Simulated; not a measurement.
# CaMg3Si4O12 (C2): Ca_Mg (site 2), q = 0

Wanted: the geometry of Ca_Mg (site 2) at charge 0 in CaMg3Si4O12 (C2), and the states that it brings. We take a cell of 80 host atoms with 1 Mg taken out and 1 Ca put in.

Method: plane-wave PAW DFT, PBEsol; relaxation and single points of a defect supercell.

## (1) Starting point

The cell holds 80 atoms: 5 Ca, 11 Mg, 16 Si and 48 O. Its edges and angles: a = 10.321 Å, b = 9.607 Å, c = 13.176 Å, α = 51.0°, β = 61.9°, γ = 82.7°. It derives from CaMg3Si4O12 (space group C2). Nearest the centre at fractional (0.372, 0.628, 0.372): Ca13 at 0.00 Å, O43 at 2.02 Å, O46 at 2.02 Å, O50 at 2.03 Å, O55 at 2.03 Å, O77 at 2.97 Å, O73 at 2.97 Å, O65 at 2.99 Å.

The host's dielectric constants go in as inputs: principal values (2.94, 2.96, 3.04) for the electrons alone, principal values (7.02, 8.02, 8.51) with the ions, from a response run on this crystal (DFPT, PBEsol) at that run's own cell.

The cell's shortest repeat is 9.6 Å.

## (2) Relaxation, PBEsol

Random displacements of about 0.05 Å break the site symmetry at the start, so that the relaxation can reach a distorted minimum if there is one. Forces are taken at one point at (¼, ¼, ¼).

q0.relax/input.yaml

```yaml
crystal:
  lattice:
    - [-1.56522574, 8.88673613, 5.01060885]
    - [8.16220748, 0.0, 5.06687067]
    - [9.72743322, 8.88673613, 0.05626182]
  atoms:
    - { symbol: Ca, position: [0.40057932, 0.09942068, 0.40057932] }
    - { symbol: Ca, position: [0.40057932, 0.09942068, 0.90057932] }
    - { symbol: Ca, position: [0.90057932, 0.59942068, 0.40057932] }
    - { symbol: Ca, position: [0.90057932, 0.59942068, 0.90057932] }
    - { symbol: Mg, position: [0.20434025, 0.29565975, 0.20434025] }
    - { symbol: Mg, position: [0.20434025, 0.29565975, 0.70434025] }
    - { symbol: Mg, position: [0.70434025, 0.79565975, 0.20434025] }
    - { symbol: Mg, position: [0.70434025, 0.79565975, 0.70434025] }
    - { symbol: Mg, position: [0.04814516, 0.95185484, 0.04814516] }
    - { symbol: Mg, position: [0.04814516, 0.95185484, 0.54814516] }
    - { symbol: Mg, position: [0.54814516, 0.45185484, 0.04814516] }
    - { symbol: Mg, position: [0.54814516, 0.45185484, 0.54814516] }
    - { symbol: Ca, position: [0.37229638, 0.62770362, 0.37229638] }
    - { symbol: Mg, position: [0.37229638, 0.62770362, 0.87229638] }
    - { symbol: Mg, position: [0.87229638, 0.12770362, 0.37229638] }
    - { symbol: Mg, position: [0.87229638, 0.12770362, 0.87229638] }
    - { symbol: Si, position: [0.14703778, 0.34875196, 0.44414835] }
    - { symbol: Si, position: [0.14703778, 0.34875196, 0.94414835] }
    - { symbol: Si, position: [0.64703778, 0.84875196, 0.44414835] }
    - { symbol: Si, position: [0.64703778, 0.84875196, 0.94414835] }
    - { symbol: Si, position: [0.44414835, 0.06006191, 0.14703778] }
    - { symbol: Si, position: [0.44414835, 0.06006191, 0.64703778] }
    - { symbol: Si, position: [0.94414835, 0.56006191, 0.14703778] }
    - { symbol: Si, position: [0.94414835, 0.56006191, 0.64703778] }
    - { symbol: Si, position: [0.10340743, 0.90791398, 0.30247224] }
    - { symbol: Si, position: [0.10340743, 0.90791398, 0.80247224] }
    - { symbol: Si, position: [0.60340743, 0.40791398, 0.30247224] }
    - { symbol: Si, position: [0.60340743, 0.40791398, 0.80247224] }
    - { symbol: Si, position: [0.30247224, 0.68620635, 0.10340743] }
    - { symbol: Si, position: [0.30247224, 0.68620635, 0.60340743] }
    - { symbol: Si, position: [0.80247224, 0.18620635, 0.10340743] }
    - { symbol: Si, position: [0.80247224, 0.18620635, 0.60340743] }
    - { symbol: O, position: [0.18391684, 0.2127018, 0.4063647] }
    - { symbol: O, position: [0.18391684, 0.2127018, 0.9063647] }
    - { symbol: O, position: [0.68391684, 0.7127018, 0.4063647] }
    - { symbol: O, position: [0.68391684, 0.7127018, 0.9063647] }
    - { symbol: O, position: [0.4063647, 0.19701666, 0.18391684] }
    - { symbol: O, position: [0.4063647, 0.19701666, 0.68391684] }
    - { symbol: O, position: [0.9063647, 0.69701666, 0.18391684] }
    - { symbol: O, position: [0.9063647, 0.69701666, 0.68391684] }
    - { symbol: O, position: [0.06554872, 0.04019463, 0.3446763] }
    - { symbol: O, position: [0.06554872, 0.04019463, 0.8446763] }
    - { symbol: O, position: [0.56554872, 0.54019463, 0.3446763] }
    - { symbol: O, position: [0.56554872, 0.54019463, 0.8446763] }
    - { symbol: O, position: [0.3446763, 0.54958035, 0.06554872] }
    - { symbol: O, position: [0.3446763, 0.54958035, 0.56554872] }
    - { symbol: O, position: [0.8446763, 0.04958035, 0.06554872] }
    - { symbol: O, position: [0.8446763, 0.04958035, 0.56554872] }
    - { symbol: O, position: [0.23958827, 0.37304052, 0.00408905] }
    - { symbol: O, position: [0.23958827, 0.37304052, 0.50408905] }
    - { symbol: O, position: [0.73958827, 0.87304052, 0.00408905] }
    - { symbol: O, position: [0.73958827, 0.87304052, 0.50408905] }
    - { symbol: O, position: [0.00408905, 0.38328216, 0.23958827] }
    - { symbol: O, position: [0.00408905, 0.38328216, 0.73958827] }
    - { symbol: O, position: [0.50408905, 0.88328216, 0.23958827] }
    - { symbol: O, position: [0.50408905, 0.88328216, 0.73958827] }
    - { symbol: O, position: [0.01344268, 0.90595329, 0.23249688] }
    - { symbol: O, position: [0.01344268, 0.90595329, 0.73249688] }
    - { symbol: O, position: [0.51344268, 0.40595329, 0.23249688] }
    - { symbol: O, position: [0.51344268, 0.40595329, 0.73249688] }
    - { symbol: O, position: [0.23249688, 0.84810715, 0.01344268] }
    - { symbol: O, position: [0.23249688, 0.84810715, 0.51344268] }
    - { symbol: O, position: [0.73249688, 0.34810715, 0.01344268] }
    - { symbol: O, position: [0.73249688, 0.34810715, 0.51344268] }
    - { symbol: O, position: [0.45978569, 0.79368823, 0.05974129] }
    - { symbol: O, position: [0.45978569, 0.79368823, 0.55974129] }
    - { symbol: O, position: [0.95978569, 0.29368823, 0.05974129] }
    - { symbol: O, position: [0.95978569, 0.29368823, 0.55974129] }
    - { symbol: O, position: [0.05974129, 0.68678478, 0.45978569] }
    - { symbol: O, position: [0.05974129, 0.68678478, 0.95978569] }
    - { symbol: O, position: [0.55974129, 0.18678478, 0.45978569] }
    - { symbol: O, position: [0.55974129, 0.18678478, 0.95978569] }
    - { symbol: O, position: [0.28693546, 0.96796815, 0.1809872] }
    - { symbol: O, position: [0.28693546, 0.96796815, 0.6809872] }
    - { symbol: O, position: [0.78693546, 0.46796815, 0.1809872] }
    - { symbol: O, position: [0.78693546, 0.46796815, 0.6809872] }
    - { symbol: O, position: [0.1809872, 0.56410919, 0.28693546] }
    - { symbol: O, position: [0.1809872, 0.56410919, 0.78693546] }
    - { symbol: O, position: [0.6809872, 0.06410919, 0.28693546] }
    - { symbol: O, position: [0.6809872, 0.06410919, 0.78693546] }
  host:
    repeats: [1, 1, 1]
    atoms:
      - { symbol: Ca, position: [0.40057932, 0.09942068, 0.40057932] }
      - { symbol: Ca, position: [0.40057932, 0.09942068, 0.90057932] }
      # ... 78 more atoms of the perfect host
basis:
  ecutwfc: 420
  xc_grid: 2
hamiltonian:
  xc: pbesol
kpoints:
  mp_grid: { grid: [1, 1, 1], shift: [0.25, 0.25, 0.25] }
scf:
  occupations: { method: fixed }
  max_iter: 80
output:
  forces: true
  charged_corrections:
    epsilon: [[2.95, 0.0, 0.03], [0.0, 2.96, 0.0], [0.03, 0.0, 3.03]]
    static_epsilon: [[8.32, 0.0, -0.49], [0.0, 8.02, 0.0], [-0.49, 0.0, 7.21]]
    defect_position: [0.372296, 0.627704, 0.372296]
relax:
  f_tol: 0.02
  max_steps: 80
  random_displacement: { amplitude: 0.05, seed: 3186 }
checkpoint:
  write: "../q0.relax.run"
  compress: false
  write_wavefunctions: true
  write_every: 100000
```

Run with:

```sh
$ dft run input.yaml --threads 4 --pin off --max-ram 7536MiB --backend cpu --events-out ev --progress --plain --runs-dir out
```

Numbers of over 12 decimals in the logs are rounded to 6 here.

Output:

```text
[... repeated set-up lines and file paths are left out, and long positions are rounded to six places ...]
Engine: dft, aarch64-unknown-linux-gnu
Pseudopotentials: kind: paw
Pseudopotential: Ca, paw, valence charge 10, recommended cutoff 420 eV (normal), Ca.paw
Pseudopotential: Mg, paw, valence charge 10, recommended cutoff 420 eV (normal), Mg.paw
Pseudopotential: Si, paw, valence charge 4, recommended cutoff 420 eV (normal), Si.paw
Pseudopotential: O, paw, valence charge 6, recommended cutoff 420 eV (normal), O.paw
Functional definition: PBEsol
  exchange = pbesol_x
  correlation = pbesol_c
Crystal: 80 atoms, lattice volume = 867.851 Å³
Basis set: ecut = 420 eV, 16945 PW (Γ), exchange–correlation on 144×144×180 points (8 copies of the dense FFT grid, shifted against one another)
Bands: 336, of which v1, the nominal top of the filled ones, is band 256 counted from 1 (255 counted from 0)
Symmetry: 1 space group operations
k-points: 1
Non-local potential: Ca, projectors of the file, l = 0: 3, l = 1: 2, l = 2: 2
Non-local potential: Mg, projectors of the file, l = 0: 3, l = 1: 2, l = 2: 1
Non-local potential: Si, projectors of the file, l = 0: 2, l = 1: 2, l = 2: 2
Non-local potential: O, projectors of the file, l = 0: 2, l = 1: 2, l = 2: 1
PAW form: soft (Blöchl's): semilocal exchange-correlation on the pseudo side does not see the compensation charge
PAW frozen core: Ca, regenerated for the run's functional, and the local potential with it (the file was generated under x = pbe(κ = 0.804, μ = 0.219515), c = pbe(β = 0.066725))
PAW frozen core: Mg, regenerated for the run's functional, and the local potential with it (the file was generated under x = pbe(κ = 0.804, μ = 0.219515), c = pbe(β = 0.066725))
PAW frozen core: Si, regenerated for the run's functional, and the local potential with it (the file was generated under x = pbe(κ = 0.804, μ = 0.219515), c = pbe(β = 0.066725))
PAW frozen core: O, regenerated for the run's functional, and the local potential with it (the file was generated under x = pbe(κ = 0.804, μ = 0.219515), c = pbe(β = 0.066725))
PAW one-centre angular grid: Ca, 110 points (default); XC on 64 Gauss nodes
PAW one-centre angular grid: Mg, 110 points (default); XC on 64 Gauss nodes
PAW one-centre angular grid: Si, 110 points (default); XC on 64 Gauss nodes
PAW one-centre angular grid: O, 110 points (default); XC on 64 Gauss nodes
Initial density: superposition of atomic densities (neutral atoms: chi_scale 0, normalization atom), corrected by the library's trained network
Initial wavefunctions: pseudopotential atomic-orbital guess
Functional: x = pbesol(κ = 0.804, μ = 0.123457), c = pbesol(β = 0.046)
SCF iter   1: F=—  HF=-66975.272827 eV  |F-HF|=—  |Δ(HF+E_count)|=         —  Δρ=1.37e-2  dr2=1.28e0  ethr=1.77e-3  ⟨swp⟩=6.0  Hψ=1092  notcnv=0  defer=78
preconditioner: auto → Resta (q_TF=auto, 2.499 Å⁻¹)  ε∞=3.4  [insulator: Δε(μ)=4.986 eV  Ē_g=16.517 eV  n_scr=224 (ndim 8)  ℏωp=25.6 eV  f_vac=0.006  ε∞_Penn≈3.4]
SCF iter   2: F=—  HF=-66974.911021 eV  |F-HF|=—  |Δ(HF+E_count)|=   3.62e-1  Δρ=2.18e-3  dr2=2.19e-2  ethr=2.51e-4  ⟨swp⟩=2.0  Hψ=501  notcnv=0  defer=78
SCF iter   3: F=—  HF=-66974.909222 eV  |F-HF|=—  |Δ(HF+E_count)|=   1.80e-3  Δρ=1.06e-3  dr2=7.60e-3  ethr=4.28e-6  ⟨swp⟩=2.0  Hψ=471  notcnv=0  defer=78
SCF iter   4: F=—  HF=-66974.910605 eV  |F-HF|=—  |Δ(HF+E_count)|=   1.38e-3  Δρ=7.04e-4  dr2=3.32e-3  ethr=1.48e-6  ⟨swp⟩=2.0  Hψ=413  notcnv=0  defer=78
SCF iter   5: F=—  HF=-66974.910146 eV  |F-HF|=—  |Δ(HF+E_count)|=   4.59e-4  Δρ=1.28e-4  dr2=1.50e-4  ethr=6.49e-7  ⟨swp⟩=2.0  Hψ=464  notcnv=0  defer=78
SCF iter   6: F=-66974.910193 eV  HF=-66974.910191 eV  |F-HF|=2.16e-6  |Δ(HF+E_count)|=   4.44e-5  Δρ=3.12e-5  dr2=9.00e-6  ethr=1.95e-9  ⟨swp⟩=3.0  Hψ=1102  notcnv=0
SCF 1 converged in 6 iterations: F = -66974.910193 eV  dr2 = 9.00e-6
  greatest PAW one-centre occupation: 1.000 electrons in one spin orbital (limit 2), on the Mg atom at site 9 (counted from 0), in its partial waves of l = 0
relax step   1: F+E_penalty+E_count = -66974.91019274 eV  Δ(F+E_penalty+E_count) = +0.000e0 eV  max|allowed force component| = 5.159e0 eV/Å  Δτ_max = 0.0000 Å  (6 SCF iters, dr2 threshold 1.00e-5 eV, accepted)
[... the SCF cycles and remarks between the steps are left out from here to the last step ...]
relax step   2: F+E_penalty+E_count = -66977.27974519 eV  Δ(F+E_penalty+E_count) = -2.370e0 eV  max|allowed force component| = 2.482e0 eV/Å  Δτ_max = 0.1306 Å  (6 SCF iters, dr2 threshold 1.00e-4 eV, accepted)
relax step   3: F+E_penalty+E_count = -66978.45859808 eV  Δ(F+E_penalty+E_count) = -1.179e0 eV  max|allowed force component| = 5.944e-1 eV/Å  Δτ_max = 0.2000 Å  (6 SCF iters, dr2 threshold 1.00e-4 eV, accepted)
relax step   4: F+E_penalty+E_count = -66978.55815023 eV  Δ(F+E_penalty+E_count) = -9.955e-2 eV  max|allowed force component| = 2.685e-1 eV/Å  Δτ_max = 0.0698 Å  (5 SCF iters, dr2 threshold 2.21e-5 eV, accepted)
relax step   5: F+E_penalty+E_count = -66978.58430628 eV  Δ(F+E_penalty+E_count) = -2.616e-2 eV  max|allowed force component| = 5.390e-2 eV/Å  Δτ_max = 0.0573 Å  (6 SCF iters, dr2 threshold 4.51e-6 eV, accepted)
SCF iter   1: F=—  HF=-66978.590392 eV  |F-HF|=—  |Δ(HF+E_count)|=         —  Δρ=1.32e-3  dr2=8.36e-3  ethr=1.60e-5  ⟨swp⟩=6.0  Hψ=659  notcnv=0  defer=78
SCF iter   2: F=—  HF=-66978.589036 eV  |F-HF|=—  |Δ(HF+E_count)|=   1.36e-3  Δρ=7.10e-4  dr2=2.49e-3  ethr=1.63e-6  ⟨swp⟩=2.0  Hψ=587  notcnv=0  defer=78
SCF iter   3: F=—  HF=-66978.588609 eV  |F-HF|=—  |Δ(HF+E_count)|=   4.26e-4  Δρ=2.23e-4  dr2=3.07e-4  ethr=4.86e-7  ⟨swp⟩=2.0  Hψ=508  notcnv=0  defer=78
SCF iter   4: F=—  HF=-66978.588553 eV  |F-HF|=—  |Δ(HF+E_count)|=   5.62e-5  Δρ=4.91e-5  dr2=1.33e-5  ethr=5.99e-8  ⟨swp⟩=2.0  Hψ=442  notcnv=0  defer=75
SCF iter   5: F=—  HF=-66978.588708 eV  |F-HF|=—  |Δ(HF+E_count)|=   1.54e-4  Δρ=1.72e-5  dr2=1.97e-6  ethr=2.59e-9  ⟨swp⟩=2.0  Hψ=502  notcnv=0  defer=75
SCF iter   6: F=—  HF=-66978.588708 eV  |F-HF|=—  |Δ(HF+E_count)|=   3.99e-7  Δρ=7.31e-6  dr2=3.50e-7  ethr=3.85e-10  ⟨swp⟩=2.0  Hψ=468  notcnv=0  defer=75
SCF iter   7: F=-66978.588708 eV  HF=-66978.588708 eV  |F-HF|=1.07e-8  |Δ(HF+E_count)|=   3.39e-9  Δρ=2.21e-6  dr2=3.44e-8  ethr=1.95e-11  ⟨swp⟩=4.0  Hψ=1059  notcnv=0
SCF 6 converged in 7 iterations: F = -66978.588708 eV  dr2 = 3.44e-8
relax step   6: F+E_penalty+E_count = -66978.58870807 eV  Δ(F+E_penalty+E_count) = -4.402e-3 eV  max|allowed force component| = 8.068e-3 eV/Å  Δτ_max = 0.0181 Å  (7 SCF iters, accepted)
NSCF: frozen V_eff on 1 k-points
the band table was solved once a step of the walk had ended and its energy, with any forces and stress, was formed, with the checks that follow a solve (1555 applications of the Hamiltonian). They found nothing against the state; [...]
SCF converged after 7 iterations
Free energy (F): -66978.588708 eV
Harris-Foulkes:  -66978.588708 eV  (|F-HF|=1.07e-8)
Internal energy: -66978.588708 eV  (E = F + TS)
E sigma→0 (E₀):  -66978.588708 eV
Fermi energy:    5.789941 eV
--- Per-component energies (eV) ---
  E_band       = -4537.039597
  E_kinetic    = 11498.793799
  E_local      = -38781.162862  (includes V_loc(G=0)·N_el)
  E_nonlocal   = 4083.625078
  E_hartree    = 13822.997670
  E_xc         = -5429.247448
  E_vxc        = -6581.449121  (∫ρ·V_xc dr)
  E_paw        = -22602.869281  (= ΣΔE_a)
  E_vpaw       = -2402.959003  (= ΣTr[D̂ρ^β])
  E_aug_tail   = 0.121307  (compensation charges beyond the density's cutoff)
  E_ewald      = -29574.287216
  E_core_change = 3.440247  (= ΣΔE_core)
  E_smearing   = -0.000000  (= −TS)
  E_closure    = -0.000000  (closes the sum)
  Σ components = -66978.588708   (vs F -66978.588708, Δ=0.00e0)
--- Forces (eV/Å), atoms counted from 1 ---
  atom   1  Ca     0.00022846     0.00553008     0.00018801
  atom   2  Ca     0.00406046    -0.00062580     0.00296708
  [... 3 atoms left out ...]
  atom   6  Mg    -0.00277645    -0.00021584     0.00094987
  [... 6 atoms left out ...]
  atom  13  Ca     0.00092629     0.00450380    -0.00211449
  [... 29 atoms left out ...]
  atom  43  O      0.00124649    -0.00182870     0.00067623
  [... 2 atoms left out ...]
  atom  46  O      0.00157528    -0.00171289    -0.00164191
  [... 3 atoms left out ...]
  atom  50  O      0.00007149     0.00321238     0.00297219
  [... 4 atoms left out ...]
  atom  55  O      0.00265700     0.00182156    -0.00124577
  [... 9 atoms left out ...]
  atom  65  O      0.00272451     0.00332130    -0.00058125
  [... 3 atoms left out ...]
  atom  69  O     -0.00166643     0.00229259     0.00088828
  [... 3 atoms left out ...]
  atom  73  O     -0.00622844    -0.00025479     0.00034159
  [... 3 atoms left out ...]
  atom  77  O      0.00306440    -0.00192485    -0.00019972
  [... 3 atoms left out ...]
  max |Σ_I F_I| component: 1.25e-4 eV/Å
--- Band table (eV) ---
  k-point 0: bands = ["-66.8107", "-66.8107", "-66.7352", "-65.7494", [... 328 left out ...] "16.7852", "16.8356", "16.8634", "16.9475"]
--- Relaxed structure (6 steps of the walk, 6 accepted, 0 SCFs on fresh bases) ---
  F+E_penalty+E_count = -66978.58870807 eV   max|allowed force component| = 8.068e-3 eV/Å
  atoms:
    - { symbol: Ca, position: [0.400247, 0.099663, 0.400009] }
    - { symbol: Ca, position: [0.403184, 0.101799, 0.897103] }
    [... 3 atoms left out ...]
    - { symbol: Mg, position: [0.205344, 0.292737, 0.705304] }
    [... 6 atoms left out ...]
    - { symbol: Ca, position: [0.350440, 0.649472, 0.350164] }
    [... 29 atoms left out ...]
    - { symbol: O, position: [0.567620, 0.542166, 0.342956] }
    [... 2 atoms left out ...]
    - { symbol: O, position: [0.343002, 0.546827, 0.567442] }
    [... 3 atoms left out ...]
    - { symbol: O, position: [0.229677, 0.339145, 0.522591] }
    [... 4 atoms left out ...]
    - { symbol: O, position: [0.522691, 0.907999, 0.229549] }
    [... 9 atoms left out ...]
    - { symbol: O, position: [0.461344, 0.792076, 0.062117] }
    [... 3 atoms left out ...]
    - { symbol: O, position: [0.062291, 0.683994, 0.461192] }
    [... 3 atoms left out ...]
    - { symbol: O, position: [0.291889, 0.957046, 0.191660] }
    [... 3 atoms left out ...]
    - { symbol: O, position: [0.191815, 0.558990, 0.291705] }
    [... 3 atoms left out ...]
```

Elapsed: 85 s, on 4 threads of Arm Neoverse V1, shared host; peak memory 2 GiB.

Step by step:

```csv
step,energy less that of the first step (eV),largest force component (eV/Å)
1,0.0000,5.1587
2,-2.3696,2.4816
3,-3.5484,0.5944
4,-3.6480,0.2685
5,-3.6741,0.0539
6,-3.6785,0.0081
```

The atoms that moved most (Å, from the sites as typed, ahead of the random displacement, the mean shift of all atoms taken out):

```csv
atom,dx,dy,dz,length
Ca13,-0.001,-0.394,0.000,0.394
O50,-0.078,0.074,-0.220,0.245
O55,0.078,0.073,0.219,0.243
O73,0.010,0.136,-0.029,0.140
O77,-0.010,0.136,0.029,0.139
Si21,0.036,0.022,0.086,0.096
Si17,-0.036,0.022,-0.086,0.095
O33,-0.042,-0.041,-0.037,0.069
```

The largest force component ends at 0.0081 eV/Å, within the tolerance of 0.02 eV/Å. The energy fell by 3.68 eV, counted from the randomly displaced start.

Neighbours of Ca13 at the end:

```csv
atom,distance (Å)
O55,2.313
O50,2.314
O43,2.331
O46,2.331
O77,2.534
O73,2.534
O65,2.712
O69,2.713
```

(Part 1 of 2 ends here.)

[Logs are printed without paths, hosts, clocks, repeated set-up lines and the standing remarks that a program may print on its own settings, such as how far it seeks lower states.]

[Hosts, paths, dates, database ids (printed as entryN), source tags and the programs' standing remarks are cut or masked in the printed files.]

[A defect's name tells the site on which it was built; relaxed atoms can leave that site.]

[For some hosts the program warned that the k-mesh of the response run may be too coarse for force constants and the static dielectric constant; such warnings are not shown here.]
